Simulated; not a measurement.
**Charge state 0 of vanadium_P in Mg2P2O7 (C2/m)**

Aim: the structure, spin and electronic states of vanadium_P in Mg2P2O7 (C2/m) with charge 0. The model is a cell of 88 host atoms with 1 P taken out and 1 V put in.

Main program and level: unnamed code; plane-wave PAW DFT, PBEsol and r2SCAN; relaxation and single points of a defect supercell.

### Step 1. Set-up

The cell holds 88 atoms: 16 Mg, 15 P, 56 O and 1 V. Cell: a = 10.531 Å, b = 10.531 Å, c = 9.025 Å, α = 98.2°, β = 98.2°, γ = 104.3°. It derives from Mg2P2O7 (space group C2/m). Nearest the centre at fractional (0.389, 0.389, 0.547): V14 at 0.00 Å, O10 at 1.53 Å, O16 at 1.53 Å, O19 at 1.53 Å, O86 at 1.58 Å, O22 at 2.74 Å, P70 at 3.16 Å, Mg12 at 3.26 Å.

Known beforehand: the electronic dielectric constant, (2.89, 2.75, 2.76), and the static one, principal values (6.64, 8.20, 11.97), from a response run on this crystal (DFPT, PBEsol) at that run's own cell.

The cell's shortest repeat is 9.0 Å.

### Step 2. Relaxation, PBEsol

Random displacements of about 0.05 Å break the site symmetry at the start, so that the relaxation can reach a distorted minimum if there is one. Forces are taken at one point at (¼, ¼, ¼).

Contents of q0.relax/input.yaml:

```yaml
crystal:
  lattice:
    - [6.46385551, -8.31415728, 0.00417222]
    - [6.46385551, 8.31415728, 0.00417222]
    - [-2.10661701, 0.0, 8.7754908]
  atoms:
    - { symbol: Mg, position: [0.34413381, 0.15586619, 0.25] }
    - { symbol: Mg, position: [0.15586619, 0.34413381, 0.25] }
    - { symbol: P, position: [0.38944962, 0.38944962, 0.04690679] }
    - { symbol: P, position: [0.11055038, 0.11055038, 0.45309321] }
    - { symbol: O, position: [0.46271101, 0.30976948, 0.14011522] }
    - { symbol: O, position: [0.19023052, 0.03728899, 0.35988478] }
    - { symbol: O, position: [0.03728899, 0.19023052, 0.35988478] }
    - { symbol: O, position: [0.30976948, 0.46271101, 0.14011522] }
    - { symbol: O, position: [0.0, 0.0, 0.0] }
    - { symbol: O, position: [0.30885564, 0.30885564, 0.39301485] }
    - { symbol: O, position: [0.19114436, 0.19114436, 0.10698515] }
    - { symbol: Mg, position: [0.34413381, 0.15586619, 0.75] }
    - { symbol: Mg, position: [0.15586619, 0.34413381, 0.75] }
    - { symbol: V, position: [0.38944962, 0.38944962, 0.54690679] }
    - { symbol: P, position: [0.11055038, 0.11055038, 0.95309321] }
    - { symbol: O, position: [0.46271101, 0.30976948, 0.64011522] }
    - { symbol: O, position: [0.19023052, 0.03728899, 0.85988478] }
    - { symbol: O, position: [0.03728899, 0.19023052, 0.85988478] }
    - { symbol: O, position: [0.30976948, 0.46271101, 0.64011522] }
    - { symbol: O, position: [0.0, 0.0, 0.5] }
    - { symbol: O, position: [0.30885564, 0.30885564, 0.89301485] }
    - { symbol: O, position: [0.19114436, 0.19114436, 0.60698515] }
    - { symbol: Mg, position: [0.34413381, 0.65586619, 0.25] }
    - { symbol: Mg, position: [0.15586619, 0.84413381, 0.25] }
    - { symbol: P, position: [0.38944962, 0.88944962, 0.04690679] }
    - { symbol: P, position: [0.11055038, 0.61055038, 0.45309321] }
    - { symbol: O, position: [0.46271101, 0.80976948, 0.14011522] }
    - { symbol: O, position: [0.19023052, 0.53728899, 0.35988478] }
    - { symbol: O, position: [0.03728899, 0.69023052, 0.35988478] }
    - { symbol: O, position: [0.30976948, 0.96271101, 0.14011522] }
    - { symbol: O, position: [0.0, 0.5, 0.0] }
    - { symbol: O, position: [0.30885564, 0.80885564, 0.39301485] }
    - { symbol: O, position: [0.19114436, 0.69114436, 0.10698515] }
    - { symbol: Mg, position: [0.34413381, 0.65586619, 0.75] }
    - { symbol: Mg, position: [0.15586619, 0.84413381, 0.75] }
    - { symbol: P, position: [0.38944962, 0.88944962, 0.54690679] }
    - { symbol: P, position: [0.11055038, 0.61055038, 0.95309321] }
    - { symbol: O, position: [0.46271101, 0.80976948, 0.64011522] }
    - { symbol: O, position: [0.19023052, 0.53728899, 0.85988478] }
    - { symbol: O, position: [0.03728899, 0.69023052, 0.85988478] }
    - { symbol: O, position: [0.30976948, 0.96271101, 0.64011522] }
    - { symbol: O, position: [0.0, 0.5, 0.5] }
    - { symbol: O, position: [0.30885564, 0.80885564, 0.89301485] }
    - { symbol: O, position: [0.19114436, 0.69114436, 0.60698515] }
    - { symbol: Mg, position: [0.84413381, 0.15586619, 0.25] }
    - { symbol: Mg, position: [0.65586619, 0.34413381, 0.25] }
    - { symbol: P, position: [0.88944962, 0.38944962, 0.04690679] }
    - { symbol: P, position: [0.61055038, 0.11055038, 0.45309321] }
    - { symbol: O, position: [0.96271101, 0.30976948, 0.14011522] }
    - { symbol: O, position: [0.69023052, 0.03728899, 0.35988478] }
    - { symbol: O, position: [0.53728899, 0.19023052, 0.35988478] }
    - { symbol: O, position: [0.80976948, 0.46271101, 0.14011522] }
    - { symbol: O, position: [0.5, 0.0, 0.0] }
    - { symbol: O, position: [0.80885564, 0.30885564, 0.39301485] }
    - { symbol: O, position: [0.69114436, 0.19114436, 0.10698515] }
    - { symbol: Mg, position: [0.84413381, 0.15586619, 0.75] }
    - { symbol: Mg, position: [0.65586619, 0.34413381, 0.75] }
    - { symbol: P, position: [0.88944962, 0.38944962, 0.54690679] }
    - { symbol: P, position: [0.61055038, 0.11055038, 0.95309321] }
    - { symbol: O, position: [0.96271101, 0.30976948, 0.64011522] }
    - { symbol: O, position: [0.69023052, 0.03728899, 0.85988478] }
    - { symbol: O, position: [0.53728899, 0.19023052, 0.85988478] }
    - { symbol: O, position: [0.80976948, 0.46271101, 0.64011522] }
    - { symbol: O, position: [0.5, 0.0, 0.5] }
    - { symbol: O, position: [0.80885564, 0.30885564, 0.89301485] }
    - { symbol: O, position: [0.69114436, 0.19114436, 0.60698515] }
    - { symbol: Mg, position: [0.84413381, 0.65586619, 0.25] }
    - { symbol: Mg, position: [0.65586619, 0.84413381, 0.25] }
    - { symbol: P, position: [0.88944962, 0.88944962, 0.04690679] }
    - { symbol: P, position: [0.61055038, 0.61055038, 0.45309321] }
    - { symbol: O, position: [0.96271101, 0.80976948, 0.14011522] }
    - { symbol: O, position: [0.69023052, 0.53728899, 0.35988478] }
    - { symbol: O, position: [0.53728899, 0.69023052, 0.35988478] }
    - { symbol: O, position: [0.80976948, 0.96271101, 0.14011522] }
    - { symbol: O, position: [0.5, 0.5, 0.0] }
    - { symbol: O, position: [0.80885564, 0.80885564, 0.39301485] }
    - { symbol: O, position: [0.69114436, 0.69114436, 0.10698515] }
    - { symbol: Mg, position: [0.84413381, 0.65586619, 0.75] }
    - { symbol: Mg, position: [0.65586619, 0.84413381, 0.75] }
    - { symbol: P, position: [0.88944962, 0.88944962, 0.54690679] }
    - { symbol: P, position: [0.61055038, 0.61055038, 0.95309321] }
    - { symbol: O, position: [0.96271101, 0.80976948, 0.64011522] }
    - { symbol: O, position: [0.69023052, 0.53728899, 0.85988478] }
    - { symbol: O, position: [0.53728899, 0.69023052, 0.85988478] }
    - { symbol: O, position: [0.80976948, 0.96271101, 0.64011522] }
    - { symbol: O, position: [0.5, 0.5, 0.5] }
    - { symbol: O, position: [0.80885564, 0.80885564, 0.89301485] }
    - { symbol: O, position: [0.69114436, 0.69114436, 0.60698515] }
  host:
    repeats: [2, 2, 2]
    atoms:
      - { symbol: Mg, position: [0.68826762, 0.31173238, 0.5] }
      - { symbol: Mg, position: [0.31173238, 0.68826762, 0.5] }
      # ... 9 more atoms of the perfect host
basis:
  ecutwfc: 420
  xc_grid: 2
hamiltonian:
  xc: pbesol
kpoints:
  mp_grid: { grid: [1, 1, 1], shift: [0.25, 0.25, 0.25] }
scf:
  occupations: { method: fixed }
  max_iter: 100
output:
  forces: true
  charged_corrections:
    epsilon: [2.89, 2.75, 2.76]
    static_epsilon: [[10.54, 0.0, -2.36], [0.0, 8.2, 0.0], [-2.36, 0.0, 8.07]]
    defect_position: [0.38945, 0.38945, 0.546907]
relax:
  f_tol: 0.02
  max_steps: 80
  random_displacement: { amplitude: 0.05, seed: 6062 }
checkpoint:
  write: "../q0.relax.run"
  compress: false
  write_wavefunctions: true
  write_every: 100000
```

On the command line:

```
$ dft run input.yaml --threads 4 --pin off --max-ram 7536MiB --backend cpu --events-out ev --progress --plain --runs-dir out
```

Numbers of over 12 decimals in the logs are rounded to 6 here.

What it wrote:

```text
[... repeated set-up lines and file paths are left out, and long positions are rounded to six places ...]
Engine: dft, aarch64-unknown-linux-gnu
Pseudopotentials: kind: paw
Pseudopotential: Mg, paw, valence charge 10, recommended cutoff 420 eV (normal), Mg.paw
Pseudopotential: P, paw, valence charge 5, recommended cutoff 420 eV (normal), P.paw
Pseudopotential: O, paw, valence charge 6, recommended cutoff 420 eV (normal), O.paw
Pseudopotential: V, paw, valence charge 13, recommended cutoff 420 eV (normal), V.paw
Functional definition: PBEsol
  exchange = pbesol_x
  correlation = pbesol_c
Crystal: 88 atoms, lattice volume = 943.362 Å³
Basis set: ecut = 420 eV, 18437 PW (Γ), exchange–correlation on 144×144×128 points (8 copies of the dense FFT grid, shifted against one another)
Bands: 380, of which v1, the nominal top of the filled ones, is band 292 counted from 1 (291 counted from 0)
Symmetry: 1 space group operations
k-points: 1
Non-local potential: Mg, projectors of the file, l = 0: 3, l = 1: 2, l = 2: 1
Non-local potential: P, projectors of the file, l = 0: 2, l = 1: 2, l = 2: 2
Non-local potential: O, projectors of the file, l = 0: 2, l = 1: 2, l = 2: 1
Non-local potential: V, projectors of the file, l = 0: 3, l = 1: 2, l = 2: 3, l = 3: 1
PAW form: soft (Blöchl's): semilocal exchange-correlation on the pseudo side does not see the compensation charge
PAW frozen core: Mg, regenerated for the run's functional, and the local potential with it (the file was generated under x = pbe(κ = 0.804, μ = 0.219515), c = pbe(β = 0.066725))
PAW frozen core: P, regenerated for the run's functional, and the local potential with it (the file was generated under x = pbe(κ = 0.804, μ = 0.219515), c = pbe(β = 0.066725))
PAW frozen core: O, regenerated for the run's functional, and the local potential with it (the file was generated under x = pbe(κ = 0.804, μ = 0.219515), c = pbe(β = 0.066725))
PAW frozen core: V, regenerated for the run's functional, and the local potential with it (the file was generated under x = pbe(κ = 0.804, μ = 0.219515), c = pbe(β = 0.066725))
PAW one-centre angular grid: Mg, 110 points (default); XC on 64 Gauss nodes
PAW one-centre angular grid: P, 110 points (default); XC on 64 Gauss nodes
PAW one-centre angular grid: O, 110 points (default); XC on 64 Gauss nodes
PAW one-centre angular grid: V, 590 points (default); XC on 64 Gauss nodes
Initial density: superposition of atomic densities (neutral atoms: chi_scale 0, normalization atom), corrected by the library's trained network
Initial wavefunctions: pseudopotential atomic-orbital guess
Functional: x = pbesol(κ = 0.804, μ = 0.123457), c = pbesol(β = 0.046)
SCF iter   1: F=—  HF=-76067.519763 eV  |F-HF|=—  |Δ(HF+E_count)|=         —  Δρ=1.31e-2  dr2=1.22e0  ethr=1.77e-3  ⟨swp⟩=5.0  Hψ=1334  notcnv=0  defer=86
preconditioner: auto → Resta (q_TF=auto, 2.519 Å⁻¹)  ε∞=3.4  [insulator: Δε(μ)=4.739 eV  Ē_g=16.515 eV  n_scr=256 (ndim 8)  ℏωp=25.6 eV  f_vac=0.063  ε∞_Penn≈3.4]
SCF iter   2: F=—  HF=-76067.165768 eV  |F-HF|=—  |Δ(HF+E_count)|=   3.54e-1  Δρ=2.75e-3  dr2=5.91e-2  ethr=2.08e-4  ⟨swp⟩=3.0  Hψ=565  notcnv=0  defer=86
SCF iter   3: F=—  HF=-76067.161591 eV  |F-HF|=—  |Δ(HF+E_count)|=   4.18e-3  Δρ=1.66e-3  dr2=2.61e-2  ethr=1.01e-5  ⟨swp⟩=4.0  Hψ=581  notcnv=0  defer=86
SCF iter   4: F=—  HF=-76067.159459 eV  |F-HF|=—  |Δ(HF+E_count)|=   2.13e-3  Δρ=8.26e-4  dr2=5.12e-3  ethr=4.46e-6  ⟨swp⟩=3.0  Hψ=579  notcnv=0  defer=86
SCF iter   5: F=—  HF=-76067.161071 eV  |F-HF|=—  |Δ(HF+E_count)|=   1.61e-3  Δρ=2.56e-4  dr2=5.56e-4  ethr=8.78e-7  ⟨swp⟩=2.0  Hψ=658  notcnv=0  defer=86
SCF iter   6: F=—  HF=-76067.161185 eV  |F-HF|=—  |Δ(HF+E_count)|=   1.14e-4  Δρ=7.85e-5  dr2=5.74e-5  ethr=9.53e-8  ⟨swp⟩=2.0  Hψ=525  notcnv=0  defer=86
SCF iter   7: F=-76067.161226 eV  HF=-76067.161223 eV  |F-HF|=2.74e-6  |Δ(HF+E_count)|=   3.81e-5  Δρ=2.82e-5  dr2=7.49e-6  ethr=1.71e-9  ⟨swp⟩=5.0  Hψ=1226  notcnv=0
SCF 1 converged in 7 iterations: F = -76067.161226 eV  dr2 = 7.49e-6
  greatest PAW one-centre occupation: 1.000 electrons in one spin orbital (limit 2), on the Mg atom at site 45 (counted from 0), in its partial waves of l = 0
relax step   1: F+E_penalty+E_count = -76067.16122593 eV  Δ(F+E_penalty+E_count) = +0.000e0 eV  max|allowed force component| = 9.496e0 eV/Å  Δτ_max = 0.0000 Å  (7 SCF iters, dr2 threshold 1.00e-5 eV, accepted)
[... the SCF cycles and remarks between the steps are left out from here to the last step ...]
relax step   2: F+E_penalty+E_count = -76070.62814190 eV  Δ(F+E_penalty+E_count) = -3.467e0 eV  max|allowed force component| = 3.605e0 eV/Å  Δτ_max = 0.0928 Å  (7 SCF iters, dr2 threshold 1.00e-4 eV, accepted)
relax step   3: F+E_penalty+E_count = -76072.06717740 eV  Δ(F+E_penalty+E_count) = -1.439e0 eV  max|allowed force component| = 1.080e0 eV/Å  Δτ_max = 0.2000 Å  (8 SCF iters, dr2 threshold 1.00e-4 eV, accepted)
relax step   4: F+E_penalty+E_count = -76072.06105605 eV  Δ(F+E_penalty+E_count) = +6.121e-3 eV  max|allowed force component| = 8.109e-1 eV/Å  Δτ_max = 0.2000 Å  (7 SCF iters, dr2 threshold 1.00e-4 eV, rejected (line search))
relax step   5: F+E_penalty+E_count = -76072.17332091 eV  Δ(F+E_penalty+E_count) = -1.061e-1 eV  max|allowed force component| = 1.525e-1 eV/Å  Δτ_max = 0.1000 Å  (10 SCF iters, accepted)
relax step   6: F+E_penalty+E_count = -76072.18557146 eV  Δ(F+E_penalty+E_count) = -1.225e-2 eV  max|allowed force component| = 7.678e-2 eV/Å  Δτ_max = 0.1000 Å  (8 SCF iters, dr2 threshold 1.45e-6 eV, accepted)
relax step   7: F+E_penalty+E_count = -76072.18870596 eV  Δ(F+E_penalty+E_count) = -3.134e-3 eV  max|allowed force component| = 6.159e-2 eV/Å  Δτ_max = 0.0694 Å  (10 SCF iters, accepted)
relax step   8: F+E_penalty+E_count = -76072.19532062 eV  Δ(F+E_penalty+E_count) = -6.615e-3 eV  max|allowed force component| = 1.691e-1 eV/Å  Δτ_max = 0.1678 Å  (9 SCF iters, dr2 threshold 9.62e-7 eV, accepted)
relax step   9: F+E_penalty+E_count = -76072.20280678 eV  Δ(F+E_penalty+E_count) = -7.486e-3 eV  max|allowed force component| = 2.774e-2 eV/Å  Δτ_max = 0.1028 Å  (7 SCF iters, dr2 threshold 1.84e-5 eV, accepted)
relax step  10: F+E_penalty+E_count = -76072.20350567 eV  Δ(F+E_penalty+E_count) = -6.989e-4 eV  max|allowed force component| = 1.492e-2 eV/Å  Δτ_max = 0.0212 Å  (8 SCF iters, accepted)
SCF iter   1: F=—  HF=-76072.204357 eV  |F-HF|=—  |Δ(HF+E_count)|=         —  Δρ=1.53e-3  dr2=9.59e-3  ethr=1.71e-5  ⟨swp⟩=5.0  Hψ=697  notcnv=0  defer=86
SCF iter   2: F=—  HF=-76072.202635 eV  |F-HF|=—  |Δ(HF+E_count)|=   1.72e-3  Δρ=8.13e-4  dr2=2.86e-3  ethr=1.64e-6  ⟨swp⟩=2.0  Hψ=527  notcnv=0  defer=86
SCF iter   3: F=—  HF=-76072.202330 eV  |F-HF|=—  |Δ(HF+E_count)|=   3.04e-4  Δρ=4.85e-4  dr2=2.33e-3  ethr=4.90e-7  ⟨swp⟩=2.0  Hψ=578  notcnv=0  defer=86
SCF iter   4: F=—  HF=-76072.202013 eV  |F-HF|=—  |Δ(HF+E_count)|=   3.18e-4  Δρ=1.65e-4  dr2=2.75e-4  ethr=3.99e-7  ⟨swp⟩=3.0  Hψ=577  notcnv=0  defer=86
SCF iter   5: F=—  HF=-76072.201972 eV  |F-HF|=—  |Δ(HF+E_count)|=   4.06e-5  Δρ=5.01e-5  dr2=1.40e-5  ethr=4.70e-8  ⟨swp⟩=2.0  Hψ=575  notcnv=0  defer=86
SCF iter   6: F=—  HF=-76072.203413 eV  |F-HF|=—  |Δ(HF+E_count)|=   1.44e-3  Δρ=3.30e-5  dr2=1.01e-5  ethr=2.40e-9  ⟨swp⟩=2.0  Hψ=654  notcnv=0  defer=86
SCF iter   7: F=—  HF=-76072.203411 eV  |F-HF|=—  |Δ(HF+E_count)|=   1.29e-6  Δρ=8.19e-6  dr2=4.04e-7  ethr=1.73e-9  ⟨swp⟩=2.0  Hψ=468  notcnv=0  defer=86
SCF iter   8: F=—  HF=-76072.203412 eV  |F-HF|=—  |Δ(HF+E_count)|=   9.29e-8  Δρ=3.34e-6  dr2=1.02e-7  ethr=1.71e-11  ⟨swp⟩=5.0  Hψ=1233  notcnv=0
SCF iter   9: F=-76072.203412 eV  HF=-76072.203412 eV  |F-HF|=2.30e-9  |Δ(HF+E_count)|=   4.06e-8  Δρ=1.26e-6  dr2=1.21e-8  ethr=1.71e-11  ⟨swp⟩=4.0  Hψ=1134  notcnv=0
SCF 11 converged in 9 iterations: F = -76072.203412 eV  dr2 = 1.21e-8
relax step  11: F+E_penalty+E_count = -76072.20341157 eV  Δ(F+E_penalty+E_count) = +9.410e-5 eV  max|allowed force component| = 1.569e-2 eV/Å  Δτ_max = 0.0233 Å  (9 SCF iters, accepted)
NSCF: frozen V_eff on 1 k-points
the band table was solved once a step of the walk had ended and its energy, with any forces and stress, was formed, with the checks that follow a solve (1723 applications of the Hamiltonian). They found nothing against the state; [...]
SCF converged after 9 iterations
Free energy (F): -76072.203412 eV
Harris-Foulkes:  -76072.203412 eV  (|F-HF|=2.30e-9)
Internal energy: -76072.203412 eV  (E = F + TS)
E sigma→0 (E₀):  -76072.203412 eV
Fermi energy:    5.200719 eV
--- Per-component energies (eV) ---
  E_band       = -6488.752264
  E_kinetic    = 12705.716142
  E_local      = -49026.877536  (includes V_loc(G=0)·N_el)
  E_nonlocal   = 4652.056157
  E_hartree    = 17472.755341
  E_xc         = -5647.493165
  E_vxc        = -6990.024833  (∫ρ·V_xc dr)
  E_paw        = -22460.653447  (= ΣΔE_a)
  E_vpaw       = -2775.274115  (= ΣTr[D̂ρ^β])
  E_aug_tail   = 0.141278  (compensation charges beyond the density's cutoff)
  E_ewald      = -33771.607222
  E_core_change = 3.759039  (= ΣΔE_core)
  E_smearing   = -0.000000  (= −TS)
  E_closure    = 0.000000  (closes the sum)
  Σ components = -76072.203412   (vs F -76072.203412, Δ=0.00e0)
--- Forces (eV/Å), atoms counted from 1 ---
  atom   1  Mg    -0.00082949     0.00597126     0.00156338
  atom   2  Mg     0.00362086    -0.00205410     0.00609952
  [... 7 atoms left out ...]
  atom  10  O     -0.00604516     0.00111072    -0.00182290
  [... 1 atom left out ...]
  atom  12  Mg     0.00437446    -0.00269511    -0.00177781
  atom  13  Mg     0.00250164     0.00199938    -0.00547697
  atom  14  V      0.00131267     0.00791454     0.01451765
  [... 1 atom left out ...]
  atom  16  O     -0.00210044    -0.00551503     0.00193338
  [... 2 atoms left out ...]
  atom  19  O      0.00073612    -0.00025482    -0.00320381
  [... 2 atoms left out ...]
  atom  22  O      0.00124802     0.00274824    -0.00111302
  [... 47 atoms left out ...]
  atom  70  P     -0.00059849     0.00250380    -0.00018899
  [... 15 atoms left out ...]
  atom  86  O      0.00583907    -0.00138764    -0.00288907
  [... 2 atoms left out ...]
  max |Σ_I F_I| component: 2.07e-5 eV/Å
--- Band table (eV) ---
  k-point 0: bands = ["-66.9894", "-66.9828", "-66.9816", "-66.9798", [... 372 left out ...] "17.0942", "17.1470", "17.1807", "17.2728"]
--- Relaxed structure (11 steps of the walk, 10 accepted, 0 SCFs on fresh bases) ---
  F+E_penalty+E_count = -76072.20341157 eV   max|allowed force component| = 1.569e-2 eV/Å
  atoms:
    - { symbol: Mg, position: [0.347529, 0.156436, 0.240011] }
    - { symbol: Mg, position: [0.156895, 0.347480, 0.239663] }
    [... 7 atoms left out ...]
    - { symbol: O, position: [0.302930, 0.302860, 0.376047] }
    [... 1 atom left out ...]
    - { symbol: Mg, position: [0.342065, 0.149937, 0.755428] }
    - { symbol: Mg, position: [0.149925, 0.341386, 0.755479] }
    - { symbol: V, position: [0.381571, 0.381812, 0.553634] }
    [... 1 atom left out ...]
    - { symbol: O, position: [0.467031, 0.297039, 0.656343] }
    [... 2 atoms left out ...]
    - { symbol: O, position: [0.296841, 0.466949, 0.657077] }
    [... 2 atoms left out ...]
    - { symbol: O, position: [0.201190, 0.200857, 0.597974] }
    [... 47 atoms left out ...]
    - { symbol: P, position: [0.614312, 0.614311, 0.456634] }
    [... 15 atoms left out ...]
    - { symbol: O, position: [0.506137, 0.507160, 0.508215] }
    [... 2 atoms left out ...]
```

Run time: 3.8 min. Hardware: 4 threads of Arm Neoverse V1, shared host; peak memory 2.2 GiB; 14 min of CPU time.

The steps of the relaxation:

| step | energy less that of the first step (eV) | largest force component (eV/Å) |
| --- | --- | --- |
| 1 | 0.0000 | 9.4957 |
| 2 | -3.4669 | 3.6046 |
| 3 | -4.9060 | 1.0796 |
| 4 | -4.8998 | 0.8109 |
| 5 | -5.0121 | 0.1525 |
| 6 | -5.0243 | 0.0768 |
| 7 | -5.0275 | 0.0616 |
| 8 | -5.0341 | 0.1691 |
| 9 | -5.0416 | 0.0277 |
| 10 | -5.0423 | 0.0149 |
| 11 | -5.0422 | 0.0157 |

Relaxation step 4 was tried and not accepted.

The atoms that moved most (Å, from the sites as typed, ahead of the random displacement, the mean shift of all atoms taken out):

| atom | dx | dy | dz | length |
| --- | --- | --- | --- | --- |
| O31 | -0.014 | 0.491 | 0.081 | 0.498 |
| O53 | -0.014 | -0.471 | 0.055 | 0.475 |
| O39 | -0.277 | 0.088 | 0.097 | 0.306 |
| O62 | -0.245 | -0.086 | 0.087 | 0.274 |
| O19 | -0.093 | 0.145 | 0.145 | 0.225 |
| O16 | -0.090 | -0.139 | 0.138 | 0.216 |
| O42 | -0.001 | -0.207 | -0.003 | 0.207 |
| O64 | 0.000 | 0.204 | -0.007 | 0.205 |

The largest force component ends at 0.0157 eV/Å, within the tolerance of 0.02 eV/Å. The energy fell by 5.04 eV, counted from the randomly displaced start.

Neighbours of V14 at the end:

| atom | distance (Å) |
| --- | --- |
| O10 | 1.687 |
| O16 | 1.691 |
| O19 | 1.693 |
| O86 | 1.757 |
| O22 | 2.460 |
| Mg13 | 3.230 |
| Mg12 | 3.231 |
| O28 | 3.310 |
| O51 | 3.319 |
| P70 | 3.322 |
| Mg34 | 3.332 |
| Mg2 | 3.336 |
| Mg1 | 3.338 |
| Mg57 | 3.341 |

(Part 1 of 2 ends here.)

[Logs are printed without paths, hosts, clocks, repeated set-up lines and the standing remarks that a program may print on its own settings, such as how far it seeks lower states.]

[Hosts, paths, dates, database ids (printed as entryN), source tags and the programs' standing remarks are cut or masked in the printed files.]

[A defect's name tells the site on which it was built; relaxed atoms can leave that site.]

[For some hosts the program warned that the k-mesh of the response run may be too coarse for force constants and the static dielectric constant; such warnings are not shown here.]
